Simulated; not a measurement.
# The (100) face of bcc Mo (8-atom slab): surface electronic structure, part 2 of 2

Wanted: the bands by layer, the work function or ionisation potential, and valence spectra of the (100) face of bcc Mo (8-atom slab).

DFT, PBEsol, plane-wave PAW, default files, scalar-relativistic.

So far, work function, upper face (eV): step 3 (relaxation) 3.95.

### Step 4. Bands by layer (continued)

The planar mean, electrostatic potential oscillates, so the rows of the table below give means over windows of 1.48 Å about each position, cut where the curve ends. Its maxima inside the range that stand out by 2 % of the span (Å: eV): 7.4: -13.0, 8.9: -7.94, 10.5: -9.99, 12.0: -8.84, 13.5: -9.99, 15.1: -7.94, 16.6: -13.0. Its minima: 6.8: -16.3, 8.0: -16.5, 9.8: -16.2, 11.3: -16.3, 12.7: -16.3, 14.2: -16.2, 16.0: -16.5, 17.2: -16.3.

From the Fermi level. Planar mean, electrostatic potential against z; means over each step:

z (Å), planar mean, electrostatic potential (eV) and a bar from the least value:
```
     0.74        3.9 ##############################
     2.22        3.9 ##############################
     3.70        3.9 ##############################
     5.18        2.1 ###########################
     6.66      -12.4 ###
     8.14      -13.5 #
     9.62      -12.9 ##
    11.10      -13.2 ##
    12.58      -12.9 ##
    14.06      -13.1 ##
    15.54      -12.5 ###
    17.02      -14.1 
    18.50        0.0 #######################
    19.98        3.8 ##############################
    21.46        3.9 ##############################
    22.94        3.9 ##############################
```

Shapes are the site's partial DOS without matrix elements, which overweights lines from ligand s bands. Table of intensity, Mo L-beta2 by emission energy less the core level's binding energy, zero at the Fermi level; read off at these points:

```
emission energy less the core level's binding energy (eV)  intensity, Mo L-beta2 (% of the unpolarised maximum)
                                                    -8.72                                                  4.94
                                                    -8.43                                                  5.54
                                                    -8.22                                                  6.01
                                                    -7.92                                                  6.83
                                                    -7.62                                                  7.86
                                                    -7.33                                                  9.14
                                                    -7.12                                                  10.2
                                                    -6.83                                                  12.2
                                                    -6.53                                                  14.8
                                                    -6.22                                                  18.4
                                                    -6.03                                                  21.4
                                                    -5.72                                                  27.3
                                                    -5.42                                                  35.0
                                                    -5.22                                                  40.9
                                                    -4.92                                                  50.8
                                                    -4.62                                                  61.0
                                                    -4.33                                                  70.7
                                                    -4.12                                                  76.7
                                                    -3.83                                                  84.9
                                                    -3.52                                                  91.7
                                                    -3.23                                                  96.8
                                                    -3.02                                                  98.9
                                                    -2.73                                                 100.0
                                                    -2.42                                                  98.8
                                                    -2.12                                                  95.9
                                                    -1.93                                                  93.3
                                                    -1.62                                                  88.5
                                                    -1.32                                                  82.8
                                                    -1.12                                                  78.6
                                                    -0.82                                                  71.9
                                                    -0.53                                                  64.2
                                                    -0.23                                                  55.3
                                                    -0.03                                                  48.9
                                                     0.28                                                  39.2
                                                     0.57                                                  30.5
                                                     0.88                                                  23.7
                                                     1.07                                                  20.2
                                                     1.38                                                  16.1
```

Sums over each group's atoms; left-over states aren't shared out by site. Site centres, by row:

```
       group  element  shell  occupied states  centre of occupied part (eV)  centre up to the window's top (eV)
     layer 1       Mo     5s           0.7437                        -2.678                              -2.226
     layer 1       Mo     4d            5.221                        -1.873                              -1.576
     layer 2       Mo     5s           0.6788                        -3.714                              -3.467
     layer 2       Mo     4d             5.13                        -2.777                              -2.519
     layer 3       Mo     5s           0.6666                        -3.882                              -3.676
     layer 3       Mo     4d            5.138                        -2.733                              -2.453
      middle       Mo     5s            1.352                          -3.8                              -3.654
      middle       Mo     4d             10.3                        -2.736                              -2.482
other layers       Mo     5s            2.089                        -3.399                              -3.059
other layers       Mo     4d            15.49                        -2.458                              -2.168
```

Window up to 0.8 eV. Shell moments, by row:

```
element  shell  occupied states an atom  centre of occupied part (eV)  rms width of occupied part (eV)  centre up to the window's top (eV)  rms width up to the window's top (eV)
     Mo     5s                   0.6912                        -3.497                            1.749                              -3.198                                  1.974
     Mo    5p*                   0.1455                        -2.194                            1.461                              -1.743                                   1.65
     Mo     4d                     5.16                        -2.527                            1.361                              -2.245                                  1.559
```

The spectra weight each projected shell by its atomic cross section (Dirac–Hartree–Slater) and angular factor, for linear light with the analyser at 10° from the polarisation. Broadening, on top of any smearing of the DOS itself: a Gaussian of 0.15 eV and a Lorentzian of 0.1 eV plus 0 times the binding energy (full widths), Fermi edge at 20 K. Each atom is damped by exp[−depth/(λ cos θ)], θ = 0° from the normal, λ from the universal curve. Curves are cut 10 eV under the photon energy, above any shell that the free atom's threshold puts out of reach, or at the lower edge of the window: 8.8 eV at 21.2 eV, 8.8 eV at 40.8 eV, 8.8 eV at 1486.7 eV and 8.8 eV at 8047.8 eV. A star in tables and legends marks shells that hold the states left over by the projection (1.1 % of the filled ones), a stand-in for orbitals that the files don't project on. Dipole terms alone, which is rough above 3 keV; no background, satellites or final-state effects.

How the area divides among the shells (%):

```
shell  21.2 eV  40.8 eV  1486.7 eV  8047.8 eV
Mo 5s      0.1      0.3        4.4       41.8
Mo 4d     99.8     99.6       95.3       57.1
```

Cross sections used, in Mb an electron:

```
shell  21.2 eV  40.8 eV  1486.7 eV  8047.8 eV
Mo 5s    0.022    0.027     2.2e-4     7.6e-6
Mo 4d      5.0      1.6     8.4e-4     2.5e-6
```

Regions along c: top from 15.1 to 21.3 Å, middle from 9.8 to 14.2 Å.

States with weight above 0.08 nearest the zero at M of the zone, within the window kept, -6.9 to 1.1 eV (levels that the program groups as degenerate share a row):

```
E (eV)  weight, total  weight, top  weight, middle
 -4.16           2.00         0.56            0.35
 -3.23           2.00         0.11            1.50
 -3.17           2.00         0.33            0.81
 -3.13           2.00         0.53            0.84
 -2.83           2.00         0.50            0.65
 -2.28           2.00         0.67            0.37
 -2.25           2.00         0.69            0.45
 -1.76           2.00         0.75            0.37
 -0.93           2.00         0.57            0.60
  0.35           2.00         0.40            0.94
```

States with weight above 0.08 nearest the zero at Γ of the zone, within the window kept, -6.9 to 1.1 eV (levels that the program groups as degenerate share a row):

```
E (eV)  weight, total  weight, top  weight, middle
 -1.17           2.00         0.32            0.82
 -1.05           1.00         0.37            0.10
 -0.87           2.00         0.61            0.50
 -0.52           1.00         0.29            0.41
 -0.42           2.00         0.73            0.39
 -0.04           1.00         0.29            0.37
 -0.02           1.00         0.49            0.01
 -0.01           1.00         0.49            0.00
  0.15           2.00         0.65            0.49
  0.38           1.00         0.14            0.44
```

States with weight above 0.08 nearest the zero at X of the zone, within the window kept, -6.9 to 1.1 eV (levels that the program groups as degenerate share a row):

```
E (eV)  weight, total  weight, top  weight, middle
 -3.24           2.00         0.28            1.09
 -3.17           2.00         0.69            0.44
 -2.70           2.00         0.63            0.33
 -2.65           2.00         0.30            0.95
 -1.92           2.00         0.60            0.33
 -1.84           2.00         0.62            0.72
 -0.73           2.00         0.61            0.67
 -0.70           2.00         0.44            0.71
  0.12           2.00         0.35            0.95
  0.47           2.00         0.56            0.61
```

The largest force component on a free atom is 0.073 eV/Å, so the geometry isn't quite at rest for these settings. At the Fermi level the DOS is 7.03 states/eV a cell, and on the broadened curves Mo 4d holds 86 % of the total there.

### Step 5. Core levels by total-energy differences

System of this step: Mo. The cell holds 32 atoms: 32 Mo. Its edges and angles: a = 6.294 Å, b = 6.294 Å, c = 24.014 Å, α = 90.0°, β = 90.0°, γ = 90.0°. It derives from Mo. How the cell was made: stoichiometric; both faces alike. Regions: L1, 4 atoms (4 Mo); L2, 4 atoms (4 Mo); L3, 4 atoms (4 Mo); mid, 8 atoms (8 Mo); rest, 12 atoms (12 Mo). Vacuum lies along c.

XPS shifts tell sites apart. Each chosen atom gets a core hole in a self-consistent pass of its own, in a cell repeated 2×2×1 to part the hole from its images.

File input.yaml:

```yaml
crystal:
  lattice:
    - [6.29366, 0.0, 0.0]
    - [0.0, 6.29366, 0.0]
    - [0.0, 0.0, 24.013905]
  atoms:
    - { symbol: Mo_h, position: [0.5, 0.5, 0.7195441917] }
    - { symbol: Mo, position: [0.5, 1.0, 0.7195441917] }
    - { symbol: Mo, position: [1.0, 0.5, 0.7195441917] }
    - { symbol: Mo, position: [1.0, 1.0, 0.7195441917] }
    - { symbol: Mo_h, position: [0.25, 0.25, 0.6636009094] }
    - { symbol: Mo, position: [0.25, 0.75, 0.6636009094] }
    - { symbol: Mo, position: [0.75, 0.25, 0.6636009094] }
    - { symbol: Mo, position: [0.75, 0.75, 0.6636009094] }
    - { symbol: Mo_h, position: [0.5, 0.5, 0.5957667953] }
    - { symbol: Mo, position: [0.5, 1.0, 0.5957667953] }
    - { symbol: Mo, position: [1.0, 0.5, 0.5957667953] }
    - { symbol: Mo, position: [1.0, 1.0, 0.5957667953] }
    - { symbol: Mo_h, position: [0.25, 0.25, 0.532760499] }
    - { symbol: Mo, position: [0.25, 0.75, 0.532760499] }
    - { symbol: Mo, position: [0.75, 0.25, 0.532760499] }
    - { symbol: Mo, position: [0.75, 0.75, 0.532760499] }
    - { symbol: Mo, position: [0.5, 0.5, 0.467239501] }
    - { symbol: Mo, position: [0.5, 1.0, 0.467239501] }
    - { symbol: Mo, position: [1.0, 0.5, 0.467239501] }
    - { symbol: Mo, position: [1.0, 1.0, 0.467239501] }
    - { symbol: Mo, position: [0.25, 0.25, 0.4042332047] }
    - { symbol: Mo, position: [0.25, 0.75, 0.4042332047] }
    - { symbol: Mo, position: [0.75, 0.25, 0.4042332047] }
    - { symbol: Mo, position: [0.75, 0.75, 0.4042332047] }
    - { symbol: Mo, position: [0.5, 0.5, 0.3363990906] }
    - { symbol: Mo, position: [0.5, 1.0, 0.3363990906] }
    - { symbol: Mo, position: [1.0, 0.5, 0.3363990906] }
    - { symbol: Mo, position: [1.0, 1.0, 0.3363990906] }
    - { symbol: Mo, position: [0.25, 0.25, 0.2804558083] }
    - { symbol: Mo, position: [0.25, 0.75, 0.2804558083] }
    - { symbol: Mo, position: [0.75, 0.25, 0.2804558083] }
    - { symbol: Mo, position: [0.75, 0.75, 0.2804558083] }
kpoints:
  mp_grid: { grid: [6, 6, 1] }
scf:
  occupations: { method: fermi_dirac, width: 0.05 }
  n_extra_bands: 8
hamiltonian:
  xc: pbesol
  pseudopotentials: { kind: paw }
output:
  forces: true
  write_potential: true
  volumetric_format: []
  core_levels:
    shells: { Mo_h: "3d" }
    counted_from: fermi_level
    add_spin: false
```

Run with:

```sh
> dft run input.yaml --threads 8 --pin off --max-ram 23552MiB --backend cpu --events-out ev --progress --plain --runs-dir out
```

It took 8.5 min on 8 threads of Arm Neoverse V1, shared host; peak memory 8.7 GiB; 67 min of CPU time.

This step gave:

* free energy: -156701.5363 eV
* energy at zero smearing: -156701.4210 eV
* smearing term TS: 0.2307 eV
* symmetry operations: 2

Levels are total-energy differences with one electron taken from the core. The electron goes to the Fermi level, so the difference is a binding energy from E_F. The hole's nearest image is 6.3 Å away, and the holes carry no spin, so absolute levels are rough.

```
atom   region  shell  level (eV)  shift (eV)     j lines (eV)  doubts
 Mo1  layer 1     3d      226.44       -0.55  228.34 / 225.16       -
 Mo5  layer 2     3d      226.98       +0.00  228.89 / 225.71       -
 Mo9  layer 3     3d      226.97       -0.02  228.88 / 225.70       -
Mo13   middle     3d      226.98       +0.00  228.89 / 225.71       -
```

Levels of p, d and f shells are means over their two j lines, weighted by degeneracy; the splitting comes from the atom's own solve. Shifts count from the last listed atom of each element.

The Mo 3d lines of the listed atoms alone (other atoms of the cell aren't counted), as Gaussians 0.8 eV wide, no depth weighting. Table of intensity by Mo 3d level; read off at these points:

Mo 3d level (eV), intensity (%) and a bar:
```
   223.80          0 
   224.00          0 
   224.20          1 
   224.40          2 #
   224.60          8 ##
   224.80         20 ######
   225.00         37 ###########
   225.20         60 ##################
   225.40         84 #########################
   225.60         99 ##############################
   225.63        100 ##############################
   225.80         92 ############################
   226.00         64 ###################
   226.20         32 ##########
   226.40         11 ###
   226.60          3 #
   226.80          1 
   227.00          0 
   227.20          0 
   227.40          0 
   227.60          2 #
   227.80          6 ##
   228.00         14 ####
   228.20         26 ########
   228.40         41 ############
   228.60         57 #################
   228.80         66 ####################
   229.00         60 ##################
   229.20         40 ############
   229.40         19 ######
   229.60          7 ##
   229.80          2 
   230.00          0 
   230.20          0
```

### Step 6. Outcome

```
work function                                                                 : 3.94 eV
states held at the top                                                        : -0.01 eV at Γ (49 % on each face); -0.02 eV at Γ (49 % on each face)
Mo 4d centre of the filled part above −10 eV, from the plotted curve, middle  : -2.73 eV
Mo 4d centre of the filled part above −10 eV, from the plotted curve, layer 1 : -1.86 eV
Mo 4d centre of the filled part above −10 eV, from the plotted curve, layer 3 : -2.72 eV
Mo core shifts among the listed atoms, from the last listed one               : -0.55 to +0.00 eV
```

What this shows: The Fermi level of the (100) face of bcc Mo (8-atom slab) lies 3.94 eV below the vacuum. 2 levels of weight over 0.3 between −3.0 and 1.1 eV at the labelled points keep to the outer layers (over 36 % in the top region, under 6 % in the middle), as surface states do (in so thin a slab a quantum-well level with a node in the middle can look the same); of these the nearest to the zero is at -0.01 eV (Γ). Core shifts: Mo -0.55 to +0.00 eV. Among the sites run, the most bound Mo 3d level is that of Mo5 (layer 2), tied with Mo13, bonded to 13 Mo; the least bound, 0.55 eV shallower, that of Mo1 (layer 1), bonded to 9 Mo. In the main run, from 1486.7 eV towards hard X-rays the Mo 5s share grows by 37 points, as its cross section falls more slowly with photon energy than those of the shells it gains on. Small or evenly spaced maxima in the DOS and spectra can be ripples of the k-mesh or the slab's few quantum-well levels. The slab's own atoms span 10.5 Å, so bulk bands appear as a few quantum-well levels, and states of the two faces can mix.

[Logs are printed without paths, hosts, clocks, repeated set-up lines and the standing remarks that a program may print on its own settings, such as how far it seeks lower states.]

[Hosts, paths, dates, database ids (printed as entryN), source tags and the programs' standing remarks are cut or masked in the printed files.]

[Maps of the electrostatic potential energy from the program leave out the sawtooth potential of an applied field or a dipole correction, so their vacuum need not be flat; work functions include it.]
